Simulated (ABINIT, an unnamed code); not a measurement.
## A GW run on PbS (R3m) in ABINIT, with inputs changed

A base run on PbS (R3m), then changed inputs.

Program: ABINIT 10.8.3. Level of theory: LDA and many-body steps on it, plane waves. Results are calculated unless marked as measured.

## (1) The starting structure

It takes space group R3m (No. 160, trigonal). Conventional cell: a = 4.225 Å, b = 4.225 Å, c = 10.356 Å, α = 90.00°, β = 90.00°, γ = 120.00°. Nearest to Pb lie 6 S at 2.96 to 3.02 Å. Nearest to S lie 6 Pb at 2.96 to 3.02 Å. Farther neighbours and most contacts between anions are not listed.

The cell and positions are those that the Materials Project relaxed with its own functionals (PBE, PBE+U or r2SCAN), kept fixed. This is not the form that PbS usually takes at ambient conditions. Spin-orbit coupling is left out unless a step names it.

## (2) Screening, 4×4×4 mesh, 78 bands, screening to 141.5 eV

This step: ABINIT 10.8.3; RPA screening on LDA, plane waves, norm-conserving pseudopotentials.

The RPA dielectric matrix is built and inverted for each q.

Input file run.abi:

```
acell 3*1.0 Angstrom
rprim 
  2.112661705785 1.219745804520 3.451916251808
  -2.112661705785 1.219745804520 3.451916251808
  0.000000000000 -2.439491609106 3.451916251784
ntypat 2
znucl 82 16
natom 2
typat 1 2
xred 
  0.980565780000 0.980565780000 0.980565780000
  0.475035550000 0.475035550000 0.475035550000
pp_dirpath "pseudos"
pseudos "Pb.upf, S.upf"
ecut 32
ngkpt 4 4 4
nshiftk 1
shiftk 0 0 0
kptopt 1
chksymbreak 0
istwfk *1
occopt 1
irdwfk 1
optdriver 3
nband 78
ecuteps 5.2
inclvkb 2
awtr 1
symchi 1
indata_prefix "in"
outdata_prefix "out"
tmpdata_prefix "tmp"
```

Run with:

```console
$ OMP_NUM_THREADS=1 mpirun -n 4 abinit run.abi > log
```

What it wrote:

```text
.Version 10.8.3 of ABINIT. v10.8.2 released Aug 2026.

 Symmetries : space group R3 m (#160); Bravais hR (rhombohedral)
[... echo of the input left out ...]
== DATASET  1 ==================================================================
-   mpi_nproc: 4, omp_nthreads: 1 (-1 if OMP is not activated)

--- !DatasetInfo
iteration_state: {dtset: 1, }
dimensions: {natom: 2, nkpt: 13, mband: 78, nsppol: 1, nspinor: 1, nspden: 1, mpw: 3138, }
cutoff_energies: {ecut:  32.0, pawecutdg:  -1.0, }
electrons: {nelect:   2.80000000E+01, charge:   0.00000000E+00, occopt:   1.00000000E+00, tsmear:   1.00000000E-02, }

 SCREENING: Calculation of the susceptibility and dielectric matrices

 Based on a program developped by R.W. Godby, V. Olevano, G. Onida, and L. Reining.
 Incorporated in ABINIT by V. Olevano, G.-M. Rignanese, and M. Torrent.
.Using double precision arithmetic ; gwpc =  8

[... cell and pseudopotentials left out ...]
--------------------------------------------------------------------------------

 ==== K-mesh for the wavefunctions ====
 Number of points in the irreducible wedge :    13
[... list of points left out ...]
 Together with  6 symmetry operations and time-reversal symmetry
 yields    64 points in the full Brillouin Zone.

 ==== Q-mesh for the screening function ====
 Number of points in the irreducible wedge :    13
[... list of points left out ...]
 Together with  6 symmetry operations and time-reversal symmetry
 yields    64 points in the full Brillouin Zone.

 setmesh: FFT mesh size selected  =    30x   30x   30
          total number of points  =        27000

 vcoul_init : cutoff-mode = AUXILIARY_FUNCTION
 q-points for optical limit:   1
     1)      0.000010    0.000020    0.000030

- screening: taking advantage of time-reversal symmetry
- Maximum band index for partially occupied states nbvw = 14
- Remaining bands to be divided among processors   nbcw = 64
- Number of bands treated by each node ~16

 Number of electrons calculated from density =   28.0000; Expected =   28.0000
 average of density, n =  0.077741
 r_s =    1.4535
 omega_plasma =   26.8956 [eV]

 calculating chi0 at frequencies [eV] :
  1    0.000000E+00    0.000000E+00
  2    0.000000E+00    2.689558E+01

--------------------------------------------------------------------------------
  q-point number  1        q = ( 0.000000, 0.000000, 0.000000) [r.l.u.]
--------------------------------------------------------------------------------
[... chi0 elements left out ...]
 For q-point:  0.000010 0.000020 0.000030
  dielectric constant =  71.2211
  dielectric constant without local fields =  77.5856

  Average fulfillment of the sum rule on Im[epsilon] for q-point    1 :     61.99  [%]
[... wings left out ...]
  q-point number  2        q = ( 0.250000, 0.000000, 0.000000) [r.l.u.]
--------------------------------------------------------------------------------
[... chi0 elements left out ...]
  Average fulfillment of the sum rule on Im[epsilon] for q-point    2 :     78.34  [%]

 [... 11 further q-points ...]
```

Wall time 2.3 min (4 MPI ranks of AMD EPYC 7571, shared host); peak memory 1.1 GiB; 9.3 min of CPU time.

Numbers from this step:

```
ε∞ with local fields, on this mesh, along the program's q direction : 71.22
the same without local fields                                       : 77.59
plasma frequency                                                    : 26.90 eV
plane waves in the screening matrix                                 : 181
```

Local fields lower ε∞ by 8 %. On a Γ-centred mesh this coarse the value itself is usually too large, while a short band sum pulls it down.

## (3) Base

The self-energy is evaluated for the states that the input lists, and the levels follow from it, in one-shot runs by the linearised quasiparticle equation.

This step: G0W0 on LDA, plane waves, norm-conserving pseudopotentials.

run.abi, as its differences from that of step 2:

```diff
@@ -23,8 +23,17 @@
 irdwfk 1
-optdriver 3
+optdriver 4
 nband 78
+gwcalctyp 0
+ecutsigx 32
+symsigma 1
+nkptgw 2
+kptgw 
+  0.5000000000 0.0000000000 0.0000000000
+  0.0000000000 0.0000000000 0.0000000000
+bdgw 
+  13 16
+  12 17
 ecuteps 5.2
-inclvkb 2
-awtr 1
-symchi 1
+irdscr 1
+ppmodel 1
 indata_prefix "in"
```

What it wrote:

```text
.Version 10.8.3 of ABINIT. v10.8.2 released Aug 2026.

 Symmetries : space group R3 m (#160); Bravais hR (rhombohedral)
[... echo of the input left out ...]
== DATASET  1 ==================================================================
-   mpi_nproc: 4, omp_nthreads: 1 (-1 if OMP is not activated)

--- !DatasetInfo
iteration_state: {dtset: 1, }
dimensions: {natom: 2, nkpt: 13, mband: 78, nsppol: 1, nspinor: 1, nspden: 1, mpw: 3138, }
cutoff_energies: {ecut:  32.0, pawecutdg:  -1.0, }
electrons: {nelect:   2.80000000E+01, charge:   0.00000000E+00, occopt:   1.00000000E+00, tsmear:   1.00000000E-02, }

 SIGMA: Calculation of the GW corrections

 Based on a program developped by R.W. Godby, V. Olevano, G. Onida, and L. Reining.
 Incorporated in ABINIT by V. Olevano, G.-M. Rignanese, and M. Torrent.
.Using double precision arithmetic ; gwpc =  8

[... cell and pseudopotentials left out ...]
--------------------------------------------------------------------------------

 ==== K-mesh for the wavefunctions ====
 Number of points in the irreducible wedge :    13
[... list of points left out ...]
 Together with  6 symmetry operations and time-reversal symmetry
 yields    64 points in the full Brillouin Zone.

 ==== Q-mesh for screening function ====
 Number of points in the irreducible wedge :    13
[... list of points left out ...]
 Together with  6 symmetry operations and time-reversal symmetry
 yields    64 points in the full Brillouin Zone.

 vcoul_init : cutoff-mode = AUXILIARY_FUNCTION
 q-points for optical limit:   1
     1)      0.000010    0.000020    0.000030
 setmesh: FFT mesh size selected  =    45x   45x   45
          total number of points  =        91125

 Number of electrons calculated from density =   28.0000; Expected =   28.0000
 average of density, n =  0.077741
 r_s =    1.4535
 omega_plasma =   26.8956 [eV]

 === KS Band Gaps ===
  >>>> For spin  1
   Minimum direct gap =   0.3282 [eV], located at k-point      :   0.5000  0.0000  0.0000
   Fundamental gap    =   0.3282 [eV], Top of valence bands at :   0.5000  0.0000  0.0000
                                       Bottom of conduction at :   0.5000  0.0000  0.0000
 SIGMA fundamental parameters:
 PLASMON POLE MODEL  1
 number of plane-waves for SigmaX                 3119
 number of plane-waves for SigmaC and W            181
 number of plane-waves for wavefunctions          3119
 number of bands                                    78
 number of independent spin polarizations            1
 number of spinorial components                      1
 number of k-points in IBZ                          13
 number of q-points in IBZ                          13
 number of symmetry operations                       6
 number of k-points in BZ                           64
 number of q-points in BZ                           64
 number of frequencies for dSigma/dE                 9
 frequency step for dSigma/dE [eV]                0.25
 number of omega for Sigma on real axis              0
 max omega for Sigma on real axis  [eV]           0.00
 zcut for avoiding poles [eV]                     0.10

 EPSILON^-1 parameters (SCR file):
 dimension of the eps^-1 matrix on file            181
 dimension of the eps^-1 matrix used               181
 number of plane-waves for wavefunctions          3119
 number of bands                                    78
 number of q-points in IBZ                          13
 number of frequencies                               2
 number of real frequencies                          1
 number of imag frequencies                          1

 matrix elements of self-energy operator (all in [eV])

 Perturbative Calculation

--- !SelfEnergy_ee
iteration_state: {dtset: 1, }
kpoint     : [   0.500,    0.000,    0.000, ]
spin       : 1
KS_gap     :    0.328
QP_gap     :    0.698
Delta_QP_KS:    0.370
data: !SigmaeeData |
     Band     E0 <VxcDFT>   SigX SigC(E0)      Z dSigC/dE  Sig(E)    E-E0       E
       13   4.829 -12.887 -15.724   2.337   0.765  -0.307 -13.270  -0.383   4.446
       14   6.439 -13.791 -15.041   1.153   0.781  -0.280 -13.867  -0.076   6.363
       15   6.767 -10.406  -6.767  -3.274   0.804  -0.244 -10.112   0.294   7.061
       16   8.376 -11.315  -7.216  -3.456   0.805  -0.243 -10.798   0.517   8.894

--- !SelfEnergy_ee
iteration_state: {dtset: 1, }
kpoint     : [   0.000,    0.000,    0.000, ]
spin       : 1
KS_gap     :    7.008
QP_gap     :    8.017
Delta_QP_KS:    1.009
data: !SigmaeeData |
     Band     E0 <VxcDFT>   SigX SigC(E0)      Z dSigC/dE  Sig(E)    E-E0       E
       12   4.444 -12.574 -15.513   2.488   0.763  -0.310 -12.918  -0.344   4.100
       13   4.444 -12.574 -15.513   2.488   0.763  -0.310 -12.918  -0.344   4.100
       14   4.447 -12.567 -15.502   2.485   0.763  -0.311 -12.910  -0.343   4.104
       15  11.455 -12.341  -7.023  -4.468   0.784  -0.276 -11.675   0.666  12.121
       16  11.479 -12.365  -7.031  -4.475   0.784  -0.276 -11.692   0.673  12.152
       17  11.479 -12.365  -7.031  -4.475   0.784  -0.276 -11.692   0.673  12.152

== END DATASET(S) ==============================================================
================================================================================

 -outvars: echo values of variables after computation  --------
           etotal      0.0000000000E+00
            nband          78
             nkpt          13
          spgroup         160
 [... the other variables as echoed above ...]

 Calculation completed.
```

The job ended after 24 s (4 MPI ranks; peak memory 0.9 GiB).

Numbers from this step:

- G0W0 gap on the points computed: 0.6980 eV
- starting gap on the mesh: 0.3282 eV
- k of the valence top: 0.5, 0, 0
- k of the conduction bottom: 0.5, 0, 0
- Z at the valence top: 0.781
- Z at the conduction bottom: 0.804
- least direct G0W0 gap on the computed points: 0.6980 eV

The gap on the mesh goes from 0.33 eV to 0.70 eV, a correction of +0.37 eV.

## (4) Scissors in G

run.abi, as its differences from that of step 3:

```diff
@@ -38,2 +38,3 @@
 ppmodel 1
+mbpt_sciss 0.5 eV
 indata_prefix "in"
```

What it wrote:

```text
.Version 10.8.3 of ABINIT. v10.8.2 released Aug 2026.

 Symmetries : space group R3 m (#160); Bravais hR (rhombohedral)
[... echo of the input left out ...]
== DATASET  1 ==================================================================
-   mpi_nproc: 4, omp_nthreads: 1 (-1 if OMP is not activated)

--- !DatasetInfo
iteration_state: {dtset: 1, }
dimensions: {natom: 2, nkpt: 13, mband: 78, nsppol: 1, nspinor: 1, nspden: 1, mpw: 3138, }
cutoff_energies: {ecut:  32.0, pawecutdg:  -1.0, }
electrons: {nelect:   2.80000000E+01, charge:   0.00000000E+00, occopt:   1.00000000E+00, tsmear:   1.00000000E-02, }

 SIGMA: Calculation of the GW corrections

 Based on a program developped by R.W. Godby, V. Olevano, G. Onida, and L. Reining.
 Incorporated in ABINIT by V. Olevano, G.-M. Rignanese, and M. Torrent.
.Using double precision arithmetic ; gwpc =  8

[... cell and pseudopotentials left out ...]
--------------------------------------------------------------------------------

 ==== K-mesh for the wavefunctions ====
 Number of points in the irreducible wedge :    13
[... list of points left out ...]
 Together with  6 symmetry operations and time-reversal symmetry
 yields    64 points in the full Brillouin Zone.

 ==== Q-mesh for screening function ====
 Number of points in the irreducible wedge :    13
[... list of points left out ...]
 Together with  6 symmetry operations and time-reversal symmetry
 yields    64 points in the full Brillouin Zone.

 vcoul_init : cutoff-mode = AUXILIARY_FUNCTION
 q-points for optical limit:   1
     1)      0.000010    0.000020    0.000030
 setmesh: FFT mesh size selected  =    45x   45x   45
          total number of points  =        91125

 Number of electrons calculated from density =   28.0000; Expected =   28.0000
[...]
max omega for Sigma on real axis  [eV]           0.00
 zcut for avoiding poles [eV]                     0.10
 scissor energy [eV]                              0.50

 EPSILON^-1 parameters (SCR file):
 dimension of the eps^-1 matrix on file            181
 dimension of the eps^-1 matrix used               181
 number of plane-waves for wavefunctions          3119
 number of bands                                    78
 number of q-points in IBZ                          13
 number of frequencies                               2
 number of real frequencies                          1
 number of imag frequencies                          1

 matrix elements of self-energy operator (all in [eV])

 Perturbative Calculation

--- !SelfEnergy_ee
iteration_state: {dtset: 1, }
kpoint     : [   0.500,    0.000,    0.000, ]
spin       : 1
KS_gap     :    0.328
QP_gap     :    0.742
Delta_QP_KS:    0.413
data: !SigmaeeData |
     Band     E0 <VxcDFT>   SigX SigC(E0)      Z dSigC/dE  Sig(E)    E-E0       E
       13   4.829 -12.887 -15.724   2.373   0.766  -0.305 -13.243  -0.356   4.473
       14   6.439 -13.791 -15.041   1.196   0.783  -0.278 -13.833  -0.042   6.397
       15   6.767 -10.406  -6.767  -3.298   0.805  -0.242 -10.034   0.372   7.138
[...]
--- !SelfEnergy_ee
iteration_state: {dtset: 1, }
kpoint     : [   0.000,    0.000,    0.000, ]
spin       : 1
KS_gap     :    7.008
QP_gap     :    8.088
Delta_QP_KS:    1.080
data: !SigmaeeData |
     Band     E0 <VxcDFT>   SigX SigC(E0)      Z dSigC/dE  Sig(E)    E-E0       E
[...]
16  11.479 -12.365  -7.031  -4.490   0.784  -0.275 -11.595   0.770  12.249
       17  11.479 -12.365  -7.031  -4.490   0.784  -0.275 -11.595   0.770  12.249

== END DATASET(S) ==============================================================
================================================================================

 -outvars: echo values of variables after computation  --------
           etotal      0.0000000000E+00
            nband          78
             nkpt          13
          spgroup         160
 [... the other variables as echoed above ...]

 Calculation completed.
```

Wall time 21 s (4 MPI ranks); peak memory 0.9 GiB; 81 s of CPU time.

Numbers from this step:

| Property | Result |
| --- | --- |
| G0W0 gap on the points computed | 0.7410 eV |
| starting gap on the mesh | 0.3282 eV |
| k of the valence top | 0.5, 0, 0 |
| k of the conduction bottom | 0.5, 0, 0 |
| Z at the valence top | 0.783 |
| Z at the conduction bottom | 0.805 |
| least direct G0W0 gap on the computed points | 0.7410 eV |

(Part 1 of 2 ends here.)

[Paths, hosts, dates, memory and timing lines, banners, echoed tables and standing remarks are left out of the program output.]

[Logs are printed without paths, hosts, clocks, repeated set-up lines and the standing remarks that a program may print on its own settings, such as how far it seeks lower states.]

[Runs of the session that timed out or met a known fault of the program may be left out.]

[Hosts, paths, dates, database ids (printed as entryN), source tags and the programs' standing remarks are cut or masked in the printed files.]

[G0W0 gaps are taken among the corrected bands and points alone; a level outside them can change the order at an edge.]

[Where the unnamed code stands beside ABINIT at settings called matched, ABINIT's density can come from a denser mesh and the files from another edition; pairs whose starting gaps differed by over 0.03 eV were left out, so agreement reads better than it is.]
